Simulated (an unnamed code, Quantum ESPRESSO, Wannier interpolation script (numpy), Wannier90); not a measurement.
**Spin Hall response of Tl**

How well does Tl turn a charge current into a spin current?

Method: PBE, plane waves, spinors with spin–orbit coupling; Wannier interpolation on the unnamed code's states.

## Step 1: The structure

The structure is hexagonal, space group P6_3/mmc (No. 194). The conventional cell has a = 3.456 Å, b = 3.456 Å, c = 5.525 Å, α = 90.00°, β = 90.00°, γ = 120.00°. Nearest to Tl lie 12 Tl at 3.41 to 3.46 Å.

The cell is taken from the Crystallography Open Database. 

## Step 2: Self-consistent run

Without spin–orbit coupling the spin Hall conductivity of a non-magnetic crystal vanishes, so the run uses two-component states. It also sets the energy scale for the windows of the Wannier step. A path through the zone is solved too, as a test for the model.

Contents of input.yaml:

```yaml
crystal:
  lattice:
    - [3.456, 0.0, 0.0]
    - [-1.728, 2.9929837955, 0.0]
    - [0.0, 0.0, 5.525]
  atoms:
    - { symbol: Tl, position: [0.3333333333, 0.6666666667, 0.25] }
    - { symbol: Tl, position: [0.6666666667, 0.3333333333, 0.75] }
kpoints:
  mp_grid: { grid: [7, 7, 4] }
  band_path:
    path:
      - [0.0, 0.0, 0.0]
      - [0.5, 0.0, 0.0]
      - [0.3333333333, 0.3333333333, 0.0]
      - [0.0, 0.0, 0.0]
      - [0.0, 0.0, 0.5]
      - [0.5, 0.0, 0.5]
    npoints: 15
scf:
  occupations: { method: fermi_dirac, width: 0.05 }
  n_extra_bands: 12
  max_iter: 120
hamiltonian:
  xc: pbe
magnetization:
  noncollinear: true
  spin_orbit: true
output:
  write_bands: true
  eigenvalues: true
checkpoint:
  write: ck
```

The run is started by

```bash
> dft run input.yaml --threads 2 --pin off --max-ram 6144MiB --backend cpu --events-out ev --progress --plain --runs-dir out
```

Numbers of over 12 decimals in the logs are rounded to 6 here.

The program printed:

```text
scf.n_extra_bands = 12 over 26 filled bands (N_el = 26.0): the run solves 38 bands
Engine: dft, aarch64-unknown-linux-gnu
Pseudopotentials: kind: paw_fr
Pseudopotential: Tl, paw_fr, valence charge 13, recommended cutoff 420 eV (normal), Tl.paw#standard-fr
Functional definition: PBE
  parameter kappa = 0.804
  parameter beta = 0.066725
  exchange = pbe_x(kappa = kappa, mu = beta*pi^2/3)
  correlation = pbe_c(beta = beta)
non-collinear run that drives no moment, with spin-orbit: no starting moment large enough to seed its density (crystal.atoms[].spin), no starting occupations that ask for one, no magnetisation constraint and no magnetic field, so the semilocal B_xc is pinned to zero
Crystal: 2 atoms, lattice volume = 57.149 Å³
Basis set: ecut = 420 eV, 1105 PW (Γ)
Bands: 38, of which v1, the nominal top of the filled ones, is band 26 counted from 1 (25 counted from 0)
Symmetry: 24 space group operations + 24 with time reversal
Magnetic group: BNS 194.264 (UNI 1494), of the structure as read, at distance tolerance 3.9e-5 Å
k-points: 24 of 196
Projection manifold: j_resolved (fully-relativistic pseudo-atomic orbitals)
Non-local potential: Tl, projectors of the file, l = 0: 2, l = 1: 4, l = 2: 4, l = 3: 2
PAW form: soft (Blöchl's): semilocal exchange-correlation on the pseudo side does not see the compensation charge
PAW one-centre angular grid: Tl, 590 points (default); XC on 64 Gauss nodes
Initial density: superposition of atomic densities (chi_scale 0.1, normalization cell)
Initial wavefunctions: pseudopotential atomic-orbital guess
Functional: x = pbe(κ = 0.804, μ = 0.219515), c = pbe(β = 0.066725)
SCF iter   1: F=—  HF=-22959.892092 eV  |F-HF|=—  |Δ(HF+E_count)|=         —  Δρ=1.18e-2  dr2=1.10e-1  dr2_m=0.00e0 (ungated)  ethr=3.10e-3  |M|=0.00e0 ∫|m|=0.00e0 μB  |m|>n=0.0e0 m-floor=0.0e0 τ_xc=0.0e0  β_m=0.30  ⟨swp⟩=6.7  Hψ=2195  notcnv=0  defer=24
preconditioner: auto → Kerker (q_TF=auto, 2.393 Å⁻¹)  [metal: Δε(μ)=0.127 eV  Ē_g=14.883 eV  σ=0.050 eV  W_gap=0.45  n_scr=22 (ndim 8)  ℏωp=25.0 eV  f_vac=0.000  D(μ)=1.92/eV (n_scr^D=22)]
spin=Noncollinear: Kerker preconditioning applied to the charge; magnetization (m_x, m_y, m_z) channels mix plain (no charge-response kernel on spin).
SCF iter   2: F=—  HF=-22959.862500 eV  |F-HF|=—  |Δ(HF+E_count)|=   2.96e-2  Δρ=8.90e-3  dr2=6.31e-2  dr2_m=0.00e0 (ungated)  ethr=4.22e-4  |M|=0.00e0 ∫|m|=0.00e0 μB  |m|>n=0.0e0 m-floor=0.0e0 τ_xc=0.0e0  β_m=0.65  ⟨swp⟩=1.1  Hψ=555  notcnv=0  defer=72
SCF iter   3: F=—  HF=-22959.842185 eV  |F-HF|=—  |Δ(HF+E_count)|=   2.03e-2  Δρ=2.56e-3  dr2=2.04e-3  dr2_m=0.00e0 (ungated)  ethr=2.43e-4  |M|=0.00e0 ∫|m|=0.00e0 μB  |m|>n=0.0e0 m-floor=0.0e0 τ_xc=0.0e0  β_m=0.82  ⟨swp⟩=2.0  Hψ=778  notcnv=0  defer=128
SCF iter   4: F=—  HF=-22959.842474 eV  |F-HF|=—  |Δ(HF+E_count)|=   2.88e-4  Δρ=7.75e-4  dr2=5.49e-4  dr2_m=0.00e0 (ungated)  ethr=7.85e-6  |M|=0.00e0 ∫|m|=0.00e0 μB  |m|>n=0.0e0 m-floor=0.0e0 τ_xc=0.0e0  β_m=0.80  ⟨swp⟩=2.0  Hψ=786  notcnv=0  defer=134
SCF iter   5: F=—  HF=-22959.842348 eV  |F-HF|=—  |Δ(HF+E_count)|=   1.26e-4  Δρ=2.30e-4  dr2=4.01e-5  dr2_m=0.00e0 (ungated)  ethr=2.11e-6  |M|=0.00e0 ∫|m|=0.00e0 μB  |m|>n=0.0e0 m-floor=0.0e0 τ_xc=0.0e0  β_m=0.90  ⟨swp⟩=2.1  Hψ=701  notcnv=0  defer=134
SCF iter   6: F=—  HF=-22959.842355 eV  |F-HF|=—  |Δ(HF+E_count)|=   7.11e-6  Δρ=3.33e-5  dr2=8.08e-7  dr2_m=0.00e0 (ungated)  ethr=1.54e-7  |M|=0.00e0 ∫|m|=0.00e0 μB  |m|>n=0.0e0 m-floor=0.0e0 τ_xc=0.0e0  β_m=0.95  ⟨swp⟩=2.6  Hψ=753  notcnv=0  defer=134
SCF iter   7: F=-22959.842355 eV  HF=-22959.842355 eV  |F-HF|=2.47e-8  |Δ(HF+E_count)|=   3.56e-7  Δρ=1.08e-5  dr2=7.95e-8  dr2_m=0.00e0 (ungated)  ethr=3.85e-10  |M|=0.00e0 ∫|m|=0.00e0 μB  |m|>n=0.0e0 m-floor=0.0e0 τ_xc=0.0e0  ⟨swp⟩=8.4  Hψ=1776  notcnv=0
SCF 1 converged in 7 iterations: F = -22959.842355 eV  dr2 = 7.95e-8
  greatest PAW one-centre occupation: 0.961 electrons in one spin orbital (limit 2), on the Tl atom at site 1 (counted from 0), in its partial waves of l = 2
NSCF: frozen V_eff on 76 k-points
SCF converged after 7 iterations
Magnetization: |M| = 0.0000 μB,  M = (+0.0000, +0.0000, +0.0000) μB
Absolute magnetization: 0.0000 μB (∫|m|)
  site 0: m = (+0.0000, +0.0000, +0.0000) μB, |m| = 0.0000 μB  (R = 1.41 Å)
  site 1: m = (+0.0000, +0.0000, +0.0000) μB, |m| = 0.0000 μB  (R = 1.41 Å)
Free energy (F): -22959.842355 eV
Harris-Foulkes:  -22959.842355 eV  (|F-HF|=2.47e-8)
Internal energy: -22959.827637 eV  (E = F + TS)
E sigma→0 (E₀):  -22959.834996 eV
Entropy (-TS):   -0.014718 eV (-7.359 meV/atom)
Fermi energy:    10.299330 eV
--- Per-component energies (eV) ---
  E_band       = 16.838038
  E_kinetic    = 668.838023
  E_local      = -1744.673556  (includes V_loc(G=0)·N_el)
  E_nonlocal   = 632.733965
  E_hartree    = 645.096807
  E_xc         = -461.690065
  E_vxc        = -285.172124  (∫ρ·V_xc dr)
  E_paw        = -20401.322714  (= ΣΔE_a)
  E_vpaw       = -545.069783  (= ΣTr[D̂ρ^β])
  E_aug_tail   = 0.000066  (compensation charges beyond the density's cutoff)
  E_ewald      = -2298.810164
  E_smearing   = -0.014718  (= −TS)
  E_closure    = -0.000000  (closes the sum)
  Σ components = -22959.842355   (vs F -22959.842355, Δ=0.00e0)
--- Band table (eV; the first three rows and the last of 24) ---
  k-point 0: bands = [... 22 lower, 5.3685, 5.3685, 7.4667, 7.4667, 17.4028, 17.4028, 18.6145, 18.6145, ... 8 higher]
  k-point 1: bands = [... 22 lower, 3.6358, 3.6358, 9.8518, 9.8518, 17.2746, 17.2746, 17.6637, 17.6637, ... 8 higher]
  k-point 2: bands = [... 22 lower, 1.8414, 1.8414, 13.5452, 13.5452, 13.5452, 13.5452, 18.3946, 18.3946, ... 8 higher]
  k-point 23: bands = [... 22 lower, 5.9913, 5.9913, 9.2529, 9.2529, 9.4860, 9.4860, 11.1494, 11.1494, ... 8 higher]
```

Wall time 10 s (2 threads of Arm Neoverse V2, shared host); peak memory 0.41 GiB.

In the SCF lines HF is the Harris–Foulkes energy and dr2 the Hartree energy of the density residual, in eV; the loop may stop once dr2 is under the threshold and the program's other checks hold. Hψ counts applications of the Hamiltonian.

Read from the output:

```
Fermi energy : 10.30 eV
```

The run, held to time reversal, converged; its Fermi energy lies at 10.30 eV on this program's zero.

## Step 3: Overlaps and projections

Hall sums need up to millions of k-points, far too many to solve directly. Wannier functions carry the Hamiltonian from a coarse mesh to any point. States in the frozen window are kept exactly on the mesh, and the wide outer window gives the s and p orbitals states to project on.

Trial orbitals: Tl 6s, Tl 6p and Tl 5d (36 spinor functions). The windows are counted from the Fermi energy of the run before: outer to 16.3 eV above it, frozen to 3.0 eV.

input.yaml, the sections that differ from step 2:

```yaml
kpoints:
  mp_grid: { grid: [7, 7, 4] }
checkpoint:
  read: ck
output:
  wannier:
    kmesh: [5, 5, 3]
    projections:
      - { species: Tl, l: s, shell: 6 }
      - { species: Tl, l: p, shell: 6 }
      - { species: Tl, l: d, shell: 5 }
    seedname: w
    disentanglement:
      window: [-3.35, 26.56]
      frozen_window: [-3.35, 13.3]
      conv_tol: 1.0e-07
      mix: 0.5
    minimise: true
    conv_tol: 1.0e-05
    max_iter: 1500
    write_tb: true
# crystal, scf, hamiltonian, magnetization: as in step 2
```

The program printed:

```text
[...]
Crystal: 2 atoms, lattice volume = 57.149 Å³
Basis set: ecut = 420 eV, 1105 PW (Γ)
Bands: 38, of which v1, the nominal top of the filled ones, is band 26 counted from 1 (25 counted from 0)
Symmetry: 24 space group operations + 24 with time reversal
[...]
k-points: 24 of 196
Projection manifold: j_resolved (fully-relativistic pseudo-atomic orbitals)
[...]
Stability of the state it starts from, as read at its close in the noncollinear treatment: not read negative (Ritz values of 1 − χ₀K, real part plus size of imaginary part, from 0.92 to 1.5, by its mixing steps under the symmetry group of the SCF that read it)
[...]
iter 1 solved again at ethr=7.70e-7 eV; its pass at ethr=3.10e-3 eV (dr2=2.00e-4 eV) is discarded
SCF iter   1: F=—  HF=-22959.842353 eV  |F-HF|=—  |Δ(HF+E_count)|=         —  Δρ=1.08e-5  dr2=8.19e-8  dr2_m=0.00e0 (ungated)  ethr=7.70e-7  |M|=0.00e0 ∫|m|=0.00e0 μB  |m|>n=0.0e0 m-floor=0.0e0 τ_xc=0.0e0  β_m=0.30  ⟨swp⟩=2.7  Hψ=3204  notcnv=0
eigensolver tolerance schedule: the retry pair's looser diagonalisation over-reported the residual by 2443.53 of it (diagonalisation noise at 1.54 of the residual, at the tolerance the schedule requests for it); recorded, not acted on — ethr = c·dr2/N_el stays at c = 1.0e-1
[...]
SCF iter   2: F=—  HF=-22959.842355 eV  |F-HF|=—  |Δ(HF+E_count)|=   1.81e-6  Δρ=7.88e-6  dr2=4.30e-8  dr2_m=0.00e0 (ungated)  ethr=3.15e-10  |M|=0.00e0 ∫|m|=0.00e0 μB  |m|>n=0.0e0 m-floor=0.0e0 τ_xc=0.0e0  β_m=0.65  ⟨swp⟩=6.0  Hψ=1611  notcnv=0
SCF iter   3: F=-22959.842355 eV  HF=-22959.842355 eV  |F-HF|=9.57e-10  |Δ(HF+E_count)|=   5.09e-9  Δρ=2.57e-6  dr2=2.52e-9  dr2_m=0.00e0 (ungated)  ethr=1.65e-10  |M|=0.00e0 ∫|m|=0.00e0 μB  |m|>n=0.0e0 m-floor=0.0e0 τ_xc=0.0e0  ⟨swp⟩=1.0  Hψ=1321  notcnv=0
SCF 1 converged in 3 iterations: F = -22959.842355 eV  dr2 = 2.52e-9
[...]
NSCF: frozen V_eff on 13 k-points
the Wannier pass solved 13 of the 75 points of its mesh, and has the states at the others by symmetry: states obtained by the crystal's operations at points that were solved too leave a residual of 3.12e-13 eV (read by the count's bands and the next), within 6.67e-6 eV
[...]
SCF converged after 3 iterations
Magnetization: |M| = 0.0000 μB,  M = (+0.0000, +0.0000, +0.0000) μB
Absolute magnetization: 0.0000 μB (∫|m|)
  site 0: m = (+0.0000, +0.0000, +0.0000) μB, |m| = 0.0000 μB  (R = 1.41 Å)
  site 1: m = (+0.0000, +0.0000, +0.0000) μB, |m| = 0.0000 μB  (R = 1.41 Å)
Free energy (F): -22959.842355 eV
[...]
Internal energy: -22959.827637 eV  (E = F + TS)
E sigma→0 (E₀):  -22959.834996 eV
Entropy (-TS):   -0.014718 eV (-7.359 meV/atom)
Fermi energy:    10.299376 eV
[...]
--- Band table (eV; the first three rows and the last of 24) ---
  k-point 0: bands = [... 22 lower, 5.3686, 5.3686, 7.4667, 7.4667, 17.4029, 17.4029, 18.6146, 18.6146, ... 8 higher]
  k-point 1: bands = [... 22 lower, 3.6359, 3.6359, 9.8518, 9.8518, 17.2747, 17.2747, 17.6638, 17.6638, ... 8 higher]
  k-point 2: bands = [... 22 lower, 1.8415, 1.8415, 13.5452, 13.5452, 13.5452, 13.5452, 18.3947, 18.3947, ... 8 higher]
  k-point 23: bands = [... 22 lower, 5.9913, 5.9913, 9.2529, 9.2529, 9.4861, 9.4861, 11.1494, 11.1494, ... 8 higher]
Wannier search: line search 1 of at most 1500: gauge-dependent spread (as the search counts it) 17.5261103 Å², largest recent change 4.7e0 Å² and fall left 4.2e-2 Å² against conv_tol 1.0e-5 Å², 0 stops escaped
WARN: <dir> 1752 periodic images of 1626 elements of H(R) lie 4.88e-4 to 1.95e-3 Å beyond their element's nearest image, near the 9.77e-4 Å window within which an element is shared among its images; whether they share it moves the interpolated H(k) by 4.1e-2 eV (Frobenius norm, root mean square over the Brillouin zone); at the model's own mesh points H(k) does not change
```

Run time: 18 s. Hardware: 2 threads; peak memory 0.53 GiB.

Read from the output:

```yaml
gauge_invariant_spread: 35.55 Å²
total_spread: 44.44 Å²
line_searches_of_the_spread: 71
subspace_iterations: 41
mean_miss_of_frozen_states_between_mesh_points: 0.008625 eV
```

## Step 4: Sums over the zone

The spin Berry curvature peaks sharply where spin–orbit coupling splits states near the Fermi energy, so the sum is repeated on finer meshes, and a temperature smooths the occupation step.

A script picks the subspace from the projections, lowers the spread by a short descent, and takes spin and orbital operators from the orthonormalised projections. Pairs of states closer than 0.02 eV are damped in the spin and orbital sums (the key broadening serves the optics alone). Meshes are rounded to multiples of the Wannier mesh, and the results are averaged over the point group, which imposes its zeros and equalities. The tops of the windows are set anew from the energies on the Wannier mesh. 

Contents of berry.in:

```
seed = w
model = projections
fermi_energy = 10.29933
temperature = 100
threads = 2
electrons = 26
meshes = 25 25 15  55 55 33  80 80 48
reduce_mesh = true
outer_window = -3.35 25.91
frozen_window = -3.35 13.30
subspace_iterations = 15
spread_steps = 150
start = atomic
broadening = 0.1
bands_file = bands.tsv
path = 0 0 0  0.5 0 0  0.33333333 0.33333333 0  0 0 0  0 0 0.5  0.5 0 0.5
check_window = 1.5
```

The run is started by

```bash
> python berry.py berry.in
```

The program printed:

```text
Wannier interpolation of Berry-phase quantities

 bands 56, functions 36, k-points 75 (5 5 3), neighbours 8
 states in the outer window: 40 to 54; frozen: 26 to 32
 subspace: Omega_I = 35.9383 A^2 after 15 iterations; least singular value of the projections 3.14e-01; spread descent 150 steps; share on the trial orbitals 0.9972
 total spread 45.2745 A^2
   n      centre (A)                     spread (A^2)
   1    0.3009    2.5251    1.0727     1.5852
   2   -0.3644    2.5044    1.1058     1.5790
   3    2.1048    0.4918    3.8826     1.5969
   4    2.0418    0.4933    3.8080     1.5766
   5    0.1030    2.3378    1.9043     1.4551
   6   -0.0947    2.3233    1.9155     1.4684
[...]
sums are averaged over 48 operations of the point group (24 with time reversal)
 Fermi level of the model for 26 electrons at 100 K: 10.2753 eV (-24 meV from the typed one)

 bands on the path within 1.5 eV of the Fermi level: miss against the run's own, r.m.s. 98.8 meV, largest 224 meV (317 levels)
 model ready after 21 s

 anomalous Hall conductivity at the Fermi level (S/cm)
   mesh            T = 0: yz          zx          xy    |  T: yz          zx          xy       seconds   points summed
   25   25   15          0.0         0.0         0.0  |         0.0         0.0         0.0      11.6      9375
   55   55   33          0.0         0.0         0.0  |         0.0         0.0         0.0       8.9      7200
   80   80   48          0.0         0.0         0.0  |         0.0         0.0         0.0      25.6     20250
 mesh 25 25 15: spin Hall z:xy x:yz y:zx    -563.0    -731.9    -801.5; orbital    1178.5    1231.2    1099.8; Nernst   0.000   0.000   0.000
 mesh 55 55 33: spin Hall z:xy x:yz y:zx    -554.3    -735.1    -851.3; orbital    1166.9    1222.2    1081.3; Nernst   0.000   0.000   0.000
 mesh 80 80 48: spin Hall z:xy x:yz y:zx    -559.4    -781.2    -850.4; orbital    1168.3    1218.0    1077.6; Nernst   0.000   0.000   0.000
 largest part removed by the averaging on the shifted mesh 25 25 15 (noise of model and mesh): ahc 9, shc 32, ohc 20

 at the Fermi level, T = 100 K: states below 26.000, density of states 0.774 /eV a cell
[...]
plasma energies xx yy zz (eV):    6.898    6.898    8.345
[...]
spin Hall conductivity ((hbar/e) S/cm); rows current, columns field
   x         0.0        0.0        0.0
             0.0        0.0     -781.2
             0.0      850.4        0.0
   y         0.0        0.0      781.2
             0.0        0.0        0.0
          -850.4        0.0        0.0
   z         0.0     -559.4        0.0
           559.4        0.0        0.0
             0.0        0.0        0.0
 orbital (atom-centred) Hall conductivity ((hbar/e) S/cm); rows current, columns field
   x         0.0        0.0        0.0
             0.0        0.0     1218.0
             0.0    -1077.6        0.0
   y         0.0        0.0    -1218.0
             0.0        0.0        0.0
          1077.6        0.0        0.0
   z         0.0     1168.3        0.0
         -1168.3        0.0        0.0
             0.0        0.0        0.0
[...]
done after 67 s
```

Run time: 68 s. Hardware: 2 threads; peak memory 0.41 GiB.

The model misses the run's bands near the Fermi energy by more than 50 meV r.m.s. or 400 meV, so its sums are not taken as properties.

This step gave:

```yaml
least_singular_value_of_the_projections: 0.3141
miss_along_the_path_near_the_fermi_energy_r_m_s: 0.09884 eV
miss_along_the_path_near_the_fermi_energy_largest: 0.2235 eV
```

[end of part 1 of 2]

[Logs and program files are shortened in this print: banners, set-up blocks, solver, clock and traceback lines can be left out without a mark of their own.]

[Logs are printed without paths, hosts, clocks, repeated set-up lines and the standing remarks that a program may print on its own settings, such as how far it seeks lower states.]

[Hosts, paths, dates, database ids (printed as entryN), source tags and the programs' standing remarks are cut or masked in the printed files.]

[Where a cell is said to come from a database of computed structures, the database is the Materials Project.]

[Lattice constants of own cells that a recipe calls measured were typed without a cited source.]

[This study's Quantum ESPRESSO runs used version 7.5.]
